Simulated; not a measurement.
# Simulated XPS, UPS and emission spectra of NaNO3, part 2 of 5

Aim: the valence spectrum of NaNO3 from He I to hard X-rays, and which orbitals make each feature.

DFT, LDA, plane-wave PAW, default files, scalar-relativistic (the session's first sound run).

So far. Step 2 (The base run): At this level the gap is 2.78 eV on the path.

## (3) With r²SCAN

This step: DFT, r2SCAN, plane-wave PAW, default files, scalar-relativistic.

The run is repeated with r²SCAN on the same cell, to see how much the levels hang on the functional.

The input, input.yaml:

```yaml
crystal:
  lattice:
    - [2.5034634126, 1.4453752752, 2.8604419262]
    - [-2.5034634126, 1.4453752752, 2.8604419262]
    - [0.0, -2.8907505503, 2.8604419262]
  atoms:
    - { symbol: Na, position: [0.0, 0.0, 0.0] }
    - { symbol: O, position: [0.75143174, 0.24856826, 0.5] }
    - { symbol: O, position: [0.24856826, 0.5, 0.75143174] }
    - { symbol: O, position: [0.5, 0.75143174, 0.24856826] }
    - { symbol: "N", position: [0.5, 0.5, 0.5] }
kpoints:
  mp_grid: { grid: [6, 6, 6] }
  band_path:
    path:
      - [[0.0, 0.0, 0.0], [0.5, 0.5, 0.5], [0.663116, 0.336884, 0.5]]
      - [[0.5, -0.336884, 0.336884], [0.5, 0.0, 0.0], [0.0, 0.0, 0.0], [0.418442, -0.418442, 0.0]]
      - [[0.581558, 0.0, 0.418442], [0.5, 0.0, 0.5], [0.0, 0.0, 0.0]]
    npoints: 12
scf:
  occupations: { method: fermi_dirac, width: 0.02 }
  n_extra_bands: 14
hamiltonian:
  xc: r2scan
  pseudopotentials: { kind: paw }
output:
  forces: true
  stress: true
  dos:
    projected: true
    de: 0.05
    e_range: [-36, 12]
    nscf_kmesh: { grid: [12, 12, 12] }
  fatbands: true
```

The run is started by

```bash
$ dft run input.yaml --threads 2 --pin off --max-ram 4096MiB --backend cpu --events-out ev --progress --plain --runs-dir out
```

Numbers of over 12 decimals in the logs are rounded to 6 here.

Output:

```text
[...]
Crystal: 5 atoms, lattice volume = 62.102 Å³
Basis set: ecut = 500 eV, 1583 PW (Γ), exchange–correlation on 120×120×120 points (64 copies of the dense FFT grid, shifted against one another)
Bands: 30, of which v1, the nominal top of the filled ones, is band 16 counted from 1 (15 counted from 0)
Symmetry: 6 space group operations
[...]
k-points: 32 of 216 (time reversal used)
[...]
SCF iter   1: F=—  HF=-3576.232862 eV  |F-HF|=—  |Δ(HF+E_count)|=         —  Δρ=9.93e-3  dr2=3.66e-2  dr2_τ=4.64e-1  ethr=1.77e-3  ⟨swp⟩=6.1  Hψ=4927  notcnv=0  defer=13
[...]
SCF iter   6: F=-3576.284885 eV  HF=-3576.284885 eV  |F-HF|=9.84e-8  |Δ(HF+E_count)|=   5.41e-7  Δρ=2.28e-5  dr2=9.30e-8  dr2_τ=2.96e-8  ethr=3.13e-10  ⟨swp⟩=7.6  Hψ=5324  notcnv=0
SCF 1 converged in 6 iterations: F = -3576.284885 eV  dr2 = 9.30e-8
[...]
NSCF: frozen V_eff on 87 k-points
[...]
SCF converged after 6 iterations
Free energy (F): -3576.284885 eV
[...]
Internal energy: -3576.284885 eV  (E = F + TS)
E sigma→0 (E₀):  -3576.284885 eV
Fermi energy:    3.205226 eV
[...]
--- Forces (eV/Å), atoms counted from 1 ---
  atom   1  Na    -0.00000000     0.00000000     0.00000000
  atom   2  O     -0.53609957     0.00000000     0.00000000
  atom   3  O      0.26804979     0.46427585    -0.00000000
  atom   4  O      0.26804979    -0.46427585     0.00000000
  atom   5  N     -0.00000000    -0.00000000    -0.00000000
  max |Σ_I F_I| component: 8.33e-17 eV/Å
--- Stress (GPa, compression-positive) ---
       -2.055882       0.000000       0.000000
        0.000000      -2.055882       0.000000
        0.000000       0.000000       0.829660
  P = ⅓ Tr σ = -1.0940 GPa (-10.940 kbar)
--- Band table (eV; the first three rows and the last of 32) ---
  k-point 0: bands = [... 12 lower, -0.5134, -0.1695, -0.1695, 1.0857, 5.8965, 7.6838, 13.0358, 13.4048, ... 10 higher]
  k-point 1: bands = [... 12 lower, -0.4950, -0.3077, -0.1087, 1.1663, 5.8376, 8.1422, 12.3494, 13.0811, ... 10 higher]
  k-point 2: bands = [... 12 lower, -0.6596, -0.4001, 0.0460, 1.3239, 5.7620, 9.1538, 11.7171, 12.2428, ... 10 higher]
  k-point 31: bands = [... 12 lower, -0.2955, 0.2670, 0.2670, 0.8821, 4.8938, 11.0533, 13.0539, 13.0539, ... 10 higher]
```

It took 32 s on 2 threads of Arm Neoverse V2, shared host; peak memory 0.52 GiB; 64 s of CPU time.

This step gave:

| Property | Result |
| --- | --- |
| free energy | -3576.2849 eV |
| Fermi energy | 3.205 eV |
| pressure | -1.094 GPa |
| gap on the k-mesh | 3.436 eV |
| share of occupied states in no projected shell | 0.0059 of the occupied states in the window |
| gap on the path | 3.438 eV |
| least direct gap on the path | 4.012 eV |
| valence top on path | -0.0013 eV |

Electronic bands along the path, in eV, zero at the valence-band maximum; v1 is the highest filled band, c1 the lowest empty one:

| point | v4 | v3 | v2 | v1 | c1 |
| --- | --- | --- | --- | --- | --- |
| Γ | -1.97 | -1.63 | -1.63 | -0.37 | 4.44 |
| halfway | -1.76 | -1.74 | -0.95 | -0.48 | 3.75 |
| T | -1.75 | -1.19 | -1.19 | -0.57 | 3.44 |
| halfway | -1.83 | -1.28 | -1.20 | -0.47 | 3.54 |
| H2 | -2.01 | -1.50 | -1.22 | -0.25 | 3.79 |
| jump to H0 | -2.01 | -1.50 | -1.22 | -0.25 | 3.79 |
| halfway | -2.15 | -1.96 | -1.28 | 0.00 | 4.22 |
| L | -2.15 | -1.91 | -1.33 | -0.06 | 4.28 |
| halfway | -2.06 | -1.81 | -1.50 | -0.21 | 4.34 |
| Γ | -1.97 | -1.63 | -1.63 | -0.37 | 4.44 |
| halfway | -2.00 | -1.91 | -1.56 | -0.09 | 4.38 |
| S0 | -2.20 | -2.03 | -1.08 | -0.03 | 4.11 |
| jump to S2 | -2.20 | -2.03 | -1.08 | -0.03 | 4.11 |
| halfway | -2.19 | -2.04 | -1.03 | -0.04 | 4.07 |
| F | -2.17 | -2.04 | -1.01 | -0.05 | 4.05 |
| halfway | -1.99 | -1.93 | -1.23 | -0.23 | 4.13 |
| Γ | -1.97 | -1.63 | -1.63 | -0.37 | 4.44 |

Of the projections kept (Na s, O s, O p, N s, N p, not projected), the largest for each band there; the rest of the weight can lie on other orbitals:

| point | v4 | v3 | v2 | v1 | c1 |
| --- | --- | --- | --- | --- | --- |
| Γ | O p 0.99 | O p 0.99 | O p 0.99 | O p 0.99 | O p 0.60 |
| T | O p 0.98 | O p 0.99 | O p 0.99 | O p 0.98 | O p 0.49 |
| H2 | O p 0.97 | O p 0.98 | O p 0.99 | O p 0.99 | O p 0.55 |
| H0 | O p 0.97 | O p 0.98 | O p 0.99 | O p 0.99 | O p 0.55 |
| L | O p 0.99 | O p 0.99 | O p 0.99 | O p 0.99 | O p 0.58 |
| Γ | O p 0.99 | O p 0.99 | O p 0.99 | O p 0.99 | O p 0.60 |

The electronic bands as a text plot (rows in eV, shown from -8.0 to 4.4 only; labels by their first letter):

```
    4.2 |++++             +++++++++++++++++++++++++++++++++++++++
    3.7 |    +++++++++++++
    3.1 |
    2.6 |
    2.1 |
    1.6 |
    1.1 |
    0.6 |
    0.0 |                *************       **************
   -0.5 |****************             *******              ******
   -1.0 |   ****************                      **********
   -1.5 |****************** **********************          *****
   -2.0 |********    ********************************************
   -2.6 |                   ********          *****
   -3.1 |
   -3.6 |
   -4.1 |
   -4.6 |
   -5.2 |
   -5.7 |
   -6.2 |
   -6.7 |
   -7.2 |********************************************************
   -7.7 |   ******       *************       *****************
         Γ          T  H|H       L       Γ         S|SF         Γ
```

Maxima picked by a test of local sharpness, so broad peaks and shoulders can be missing; peaks within 0.45 eV of a curve's cut are left out. Valence peaks, by row:

| photon energy (eV) | binding energy (eV) | height (% of the maximum within 13 eV) | main shell | its share (%) |
| --- | --- | --- | --- | --- |
| 21.2 | 2.042 | 100 | O 2p | 99.76 |
| 21.2 | 0.1416 | 44.32 | O 2p | 99.88 |
| 150 | 26.64 | 22.03 | O 2s | 44.23 |
| 150 | 21.34 | 184.1 | Na 2p | 84.84 |
| 150 | 9.892 | 34.95 | O 2s | 59.38 |
| 150 | 7.342 | 71.3 | O 2p | 52.41 |
| 150 | 2.042 | 100 | O 2p | 98.92 |
| 150 | 0.1416 | 44.3 | O 2p | 99.14 |
| 400 | 26.64 | 47.02 | O 2s | 53.48 |
| 400 | 21.29 | 267.5 | Na 2p | 75.09 |
| 400 | 9.892 | 70.97 | O 2s | 75.46 |
| 400 | 7.342 | 100 | O 2s | 62.08 |
| 400 | 2.042 | 82.73 | O 2p | 97.25 |
| 400 | 0.1416 | 36.4 | O 2p | 98.14 |
| 1487 | 26.64 | 58.6 | O 2s | 60.64 |
| 1487 | 21.04 | 184.3 | O 2s | 59.46 |
| 1487 | 9.892 | 89.7 | O 2s | 84.39 |
| 1487 | 7.342 | 100 | O 2s | 87.73 |
| 1487 | 2.042 | 27.97 | O 2p | 89.58 |
| 1487 | 0.1416 | 11.83 | O 2p | 94 |
| 9252 | 26.64 | 60.75 | O 2s | 64.94 |
| 9252 | 20.84 | 142.4 | O 2s | 91.66 |
| 9252 | 9.892 | 95.84 | O 2s | 87.69 |
| 9252 | 7.342 | 100 | O 2s | 97.4 |
| 9252 | 2.092 | 7.04 | O 2p | 51.61 |

Spectra as before, but with a recipe of its own (widths, and in some runs the light), which changes peak heights and what is resolved: Gaussian 0.45 eV, Lorentzian 0.2 eV plus 0.05 times the binding energy, linear light, analyser at 30°, Fermi edge at 300 K; some photon energies differ too.

The two runs compared:

| quantity | this run | base run | difference |
| --- | --- | --- | --- |
| gap on the path (eV) | 3.4376 | 2.7759 | 0.662 |
| least direct gap on the path (eV) | 4.0117 | 3.3914 | 0.620 |
| gap on the k-mesh (eV) | 3.4363 | 2.7745 | 0.662 |

One result that differs is the gap on the k-mesh, 3.44 eV against 2.77 eV.

At this level the gap is 3.44 eV on the path.

## (4) With PBEsol

This step: DFT, PBEsol, plane-wave PAW, default files, scalar-relativistic.

The run is repeated with PBEsol on the same cell, to see how much the levels hang on the functional.

input.yaml, as its differences from that of step 3:

```diff
@@ -23,3 +23,3 @@
 hamiltonian:
-  xc: r2scan
+  xc: pbesol
   pseudopotentials: { kind: paw }
```

Output:

```text
[...]
Crystal: 5 atoms, lattice volume = 62.102 Å³
Basis set: ecut = 420 eV, 1209 PW (Γ), exchange–correlation on 60×60×60 points (8 copies of the dense FFT grid, shifted against one another)
Bands: 30, of which v1, the nominal top of the filled ones, is band 16 counted from 1 (15 counted from 0)
Symmetry: 6 space group operations
[...]
k-points: 32 of 216 (time reversal used)
[...]
SCF iter   1: F=—  HF=-3534.361913 eV  |F-HF|=—  |Δ(HF+E_count)|=         —  Δρ=9.05e-3  dr2=3.02e-2  ethr=1.77e-3  ⟨swp⟩=6.4  Hψ=4839  notcnv=0  defer=15
[...]
SCF iter   6: F=-3534.353296 eV  HF=-3534.353295 eV  |F-HF|=3.36e-7  |Δ(HF+E_count)|=   8.61e-6  Δρ=1.95e-5  dr2=6.45e-8  ethr=3.13e-10  ⟨swp⟩=7.2  Hψ=5334  notcnv=0
SCF 1 converged in 6 iterations: F = -3534.353296 eV  dr2 = 6.45e-8
[...]
SCF converged after 6 iterations
Free energy (F): -3534.353296 eV
[...]
Internal energy: -3534.353296 eV  (E = F + TS)
E sigma→0 (E₀):  -3534.353296 eV
Fermi energy:    3.437207 eV
[...]
--- Forces (eV/Å), atoms counted from 1 ---
  atom   1  Na    -0.00000000     0.00000000    -0.00000000
  atom   2  O     -0.36153206     0.00000000     0.00000000
  atom   3  O      0.18076603     0.31309595    -0.00000000
  atom   4  O      0.18076603    -0.31309595     0.00000000
  atom   5  N     -0.00000000    -0.00000000    -0.00000000
  max |Σ_I F_I| component: 5.78e-17 eV/Å
--- Stress (GPa, compression-positive) ---
       -0.523315       0.000000       0.000000
        0.000000      -0.523315       0.000000
        0.000000       0.000000       1.087731
  P = ⅓ Tr σ = 0.0137 GPa (0.137 kbar)
--- Band table (eV; the first three rows and the last of 32) ---
  k-point 0: bands = [... 12 lower, -0.0995, 0.2793, 0.2793, 1.5895, 5.8965, 7.4480, 12.7152, 13.0069, ... 10 higher]
  k-point 1: bands = [... 12 lower, -0.0573, 0.1379, 0.3154, 1.6705, 5.8308, 7.9002, 12.0489, 12.6804, ... 10 higher]
  k-point 2: bands = [... 12 lower, -0.2477, 0.0553, 0.4495, 1.8305, 5.7488, 8.8858, 11.4442, 11.8442, ... 10 higher]
  k-point 31: bands = [... 12 lower, 0.1582, 0.6685, 0.6685, 1.3712, 4.8485, 10.8067, 12.6559, 12.6559, ... 10 higher]
```

The job ended after 19 s (2 threads; peak memory 0.41 GiB; 36 s of CPU time).

This step gave:

```yaml
free_energy: -3534.3533 eV
fermi_energy: 3.437 eV
pressure: 0.01370 GPa
gap_on_the_k_mesh: 2.881 eV
share_of_occupied_states_in_no_projected_shell: 0.0061 of the occupied states in the window
gap_on_the_path: 2.883 eV
least_direct_gap_on_the_path: 3.477 eV
```

Electronic bands along the path, in eV, zero at the valence-band maximum; v1 is the highest filled band, c1 the lowest empty one:

| point | v4 | v3 | v2 | v1 | c1 | c2 |
| --- | --- | --- | --- | --- | --- | --- |
| Γ | -2.07 | -1.69 | -1.69 | -0.38 | 3.93 | 5.48 |
| halfway | -1.82 | -1.80 | -1.06 | -0.49 | 3.21 | 7.09 |
| T | -1.81 | -1.30 | -1.30 | -0.60 | 2.88 | 8.84 |
| halfway | -1.89 | -1.39 | -1.31 | -0.49 | 2.99 | 8.94 |
| H2 | -2.08 | -1.61 | -1.32 | -0.26 | 3.25 | 8.98 |
| jump to H0 | -2.08 | -1.61 | -1.32 | -0.26 | 3.25 | 8.98 |
| halfway | -2.21 | -2.06 | -1.39 | 0.00 | 3.69 | 8.21 |
| L | -2.25 | -1.96 | -1.44 | -0.06 | 3.75 | 7.59 |
| halfway | -2.14 | -1.87 | -1.59 | -0.22 | 3.82 | 6.40 |
| Γ | -2.07 | -1.69 | -1.69 | -0.38 | 3.93 | 5.48 |
| halfway | -2.06 | -2.01 | -1.66 | -0.09 | 3.87 | 6.86 |
| S0 | -2.25 | -2.13 | -1.19 | -0.03 | 3.57 | 8.62 |
| jump to S2 | -2.25 | -2.13 | -1.19 | -0.03 | 3.57 | 8.62 |
| halfway | -2.27 | -2.13 | -1.14 | -0.04 | 3.53 | 8.71 |
| F | -2.27 | -2.13 | -1.12 | -0.05 | 3.52 | 8.74 |
| halfway | -2.05 | -1.99 | -1.34 | -0.23 | 3.60 | 6.95 |
| Γ | -2.07 | -1.69 | -1.69 | -0.38 | 3.93 | 5.48 |

Of the projections kept (Na s, O s, O p, N s, N p, not projected), the largest for each band there; the rest of the weight can lie on other orbitals:

| point | v4 | v3 | v2 | v1 | c1 | c2 |
| --- | --- | --- | --- | --- | --- | --- |
| Γ | O p 0.99 | O p 0.99 | O p 0.99 | O p 0.99 | O p 0.61 | Na s 0.65 |
| T | O p 0.98 | O p 0.99 | O p 0.99 | O p 0.98 | O p 0.49 | N s 0.35 |
| H2 | O p 0.97 | O p 0.98 | O p 0.99 | O p 0.99 | O p 0.56 | O p 0.36 |
| H0 | O p 0.97 | O p 0.98 | O p 0.99 | O p 0.99 | O p 0.56 | O p 0.36 |
| L | O p 0.99 | O p 0.99 | O p 0.99 | O p 0.99 | O p 0.59 | not projected 0.73 |
| Γ | O p 0.99 | O p 0.99 | O p 0.99 | O p 0.99 | O p 0.61 | Na s 0.65 |

The electronic bands as a text plot (rows in eV, shown from -8.0 to 5.5 only; labels by their first letter):

```
    5.2 |                                +
    4.6 |
    4.1 |+                          ++++++++++++               ++
    3.5 | ++++          ++++++++++++            +++++++++++++++
    3.0 |     ++++++++++
    2.4 |
    1.8 |
    1.3 |
    0.7 |
    0.1 |                 **********          ************
   -0.4 |*****************          **********            *******
   -1.0 |    *******                               *******
   -1.5 |******************************************       *******
   -2.1 |*********   ********************************************
   -2.7 |                   ********          *****
   -3.2 |
   -3.8 |
   -4.3 |
   -4.9 |
   -5.5 |
   -6.0 |
   -6.6 |
   -7.2 |********************************************************
   -7.7 |  *******       **************     *******************
         Γ          T  H|H       L       Γ         S|SF         Γ
```

This run's widths, added to any smearing of the DOS itself: Gaussian 0.45 eV, Lorentzian 0.05 eV plus 0.08 an eV of depth. Intensity against binding energy, zero at the valence-band maximum; values in % of the maximum within 13 eV:

| binding energy (eV) | 21.2 eV | 60 eV | 1486.7 eV | 5950 eV | 9251.7 eV |
| --- | --- | --- | --- | --- | --- |
| 0 | 41.3 | 41.4 | 18.5 | 5.92 | 4.22 |
| 2 | 95.5 | 95.5 | 43.7 | 15.1 | 11.3 |
| 4 | 1.10 | 2.02 | 2.85 | 2.42 | 2.36 |
| 6 | 0.258 | 5.14 | 11.3 | 11.1 | 11.1 |
| 8 | - | 23.5 | 33.5 | 30.9 | 30.5 |
| 10 | - | 6.80 | 32.7 | 34.9 | 35.1 |
| 12 | - | 1.41 | 4.81 | 4.49 | 4.41 |
| 14 | - | 1.42 | 4.61 | 3.87 | 3.72 |
| 16 | - | 2.41 | 8.00 | 6.50 | 6.20 |
| 18 | - | 6.89 | 24.3 | 20.3 | 19.5 |
| 20 | - | 41.6 | 143 | 117 | 112 |
| 22 | - | 19.7 | 51.6 | 32.2 | 28.6 |
| 24 | - | 5.62 | 23.3 | 20.6 | 20.0 |
| 26 | - | 5.78 | 36.6 | 37.8 | 37.8 |

Maxima picked by a test of local sharpness, so broad peaks and shoulders can be missing; peaks within 0.45 eV of a curve's cut are left out. Valence peaks, by row:

| photon energy (eV) | binding energy (eV) | height (% of the maximum within 13 eV) | main shell | its share (%) |
| --- | --- | --- | --- | --- |
| 21.2 | 2.069 | 100 | O 2p | 99.74 |
| 21.2 | 0.119 | 49.1 | O 2p | 99.89 |
| 60 | 25.42 | 6.871 | O 2s | 25.59 |
| 60 | 20.72 | 55.44 | Na 2p | 86.18 |
| 60 | 9.319 | 15.12 | O 2p | 56.25 |
| 60 | 7.219 | 46.3 | O 2p | 66.87 |
| 60 | 2.119 | 100 | O 2p | 99.43 |
| 60 | 0.119 | 49.13 | O 2p | 99.55 |
| 1487 | 25.52 | 43.18 | O 2s | 57.3 |
| 1487 | 20.42 | 153 | Na 2p | 54.82 |
| 1487 | 9.369 | 76.77 | O 2s | 83.05 |
| 1487 | 7.169 | 100 | O 2s | 83.23 |
| 1487 | 2.119 | 46.06 | O 2p | 92.23 |
| 1487 | 0.119 | 21.81 | O 2p | 95.82 |
| 5950 | 25.52 | 44.55 | O 2s | 63.03 |
| 5950 | 20.07 | 117.5 | O 2s | 78.88 |
| 5950 | 9.369 | 82.76 | O 2s | 87.43 |
| 5950 | 7.169 | 100 | O 2s | 94.45 |
| 5950 | 2.119 | 16.23 | O 2p | 75.65 |
| 5950 | 0.119 | 6.927 | O 2p | 87.17 |
| 9252 | 25.52 | 44.5 | O 2s | 64.1 |
| 9252 | 20.02 | 112 | O 2s | 85.01 |
| 9252 | 9.369 | 83.48 | O 2s | 88.05 |
| 9252 | 7.169 | 100 | O 2s | 95.94 |
| 9252 | 2.169 | 12.25 | O 2p | 65.44 |
| 9252 | 0.119 | 4.912 | O 2p | 82.04 |

Spectra as before, but with a recipe of its own (widths, and in some runs the light), which changes peak heights and what is resolved: Gaussian 0.45 eV, Lorentzian 0.05 eV plus 0.08 times the binding energy, unpolarised light, analyser at 54.7°, Fermi edge at 300 K; some photon energies differ too.

The two runs compared:

| quantity | this run | base run | difference |
| --- | --- | --- | --- |
| gap on the path (eV) | 2.8826 | 2.7759 | 0.107 |
| least direct gap on the path (eV) | 3.4772 | 3.3914 | 0.0858 |
| gap on the k-mesh (eV) | 2.8812 | 2.7745 | 0.107 |

One result that differs is the gap on the k-mesh, 2.88 eV against 2.77 eV.

At this level the gap is 2.88 eV on the path.

(Part 2 of 5 ends here.)

[Logs are printed without paths, hosts, clocks, repeated set-up lines and the standing remarks that a program may print on its own settings, such as how far it seeks lower states.]

[Hosts, paths, dates, database ids (printed as entryN), source tags and the programs' standing remarks are cut or masked in the printed files.]

[Maps of the electrostatic potential energy from the program leave out the sawtooth potential of an applied field or a dipole correction, so their vacuum need not be flat; work functions include it.]

[Peak lists hold at most the 14 tallest peaks of each spectrum; further lines can be left out.]
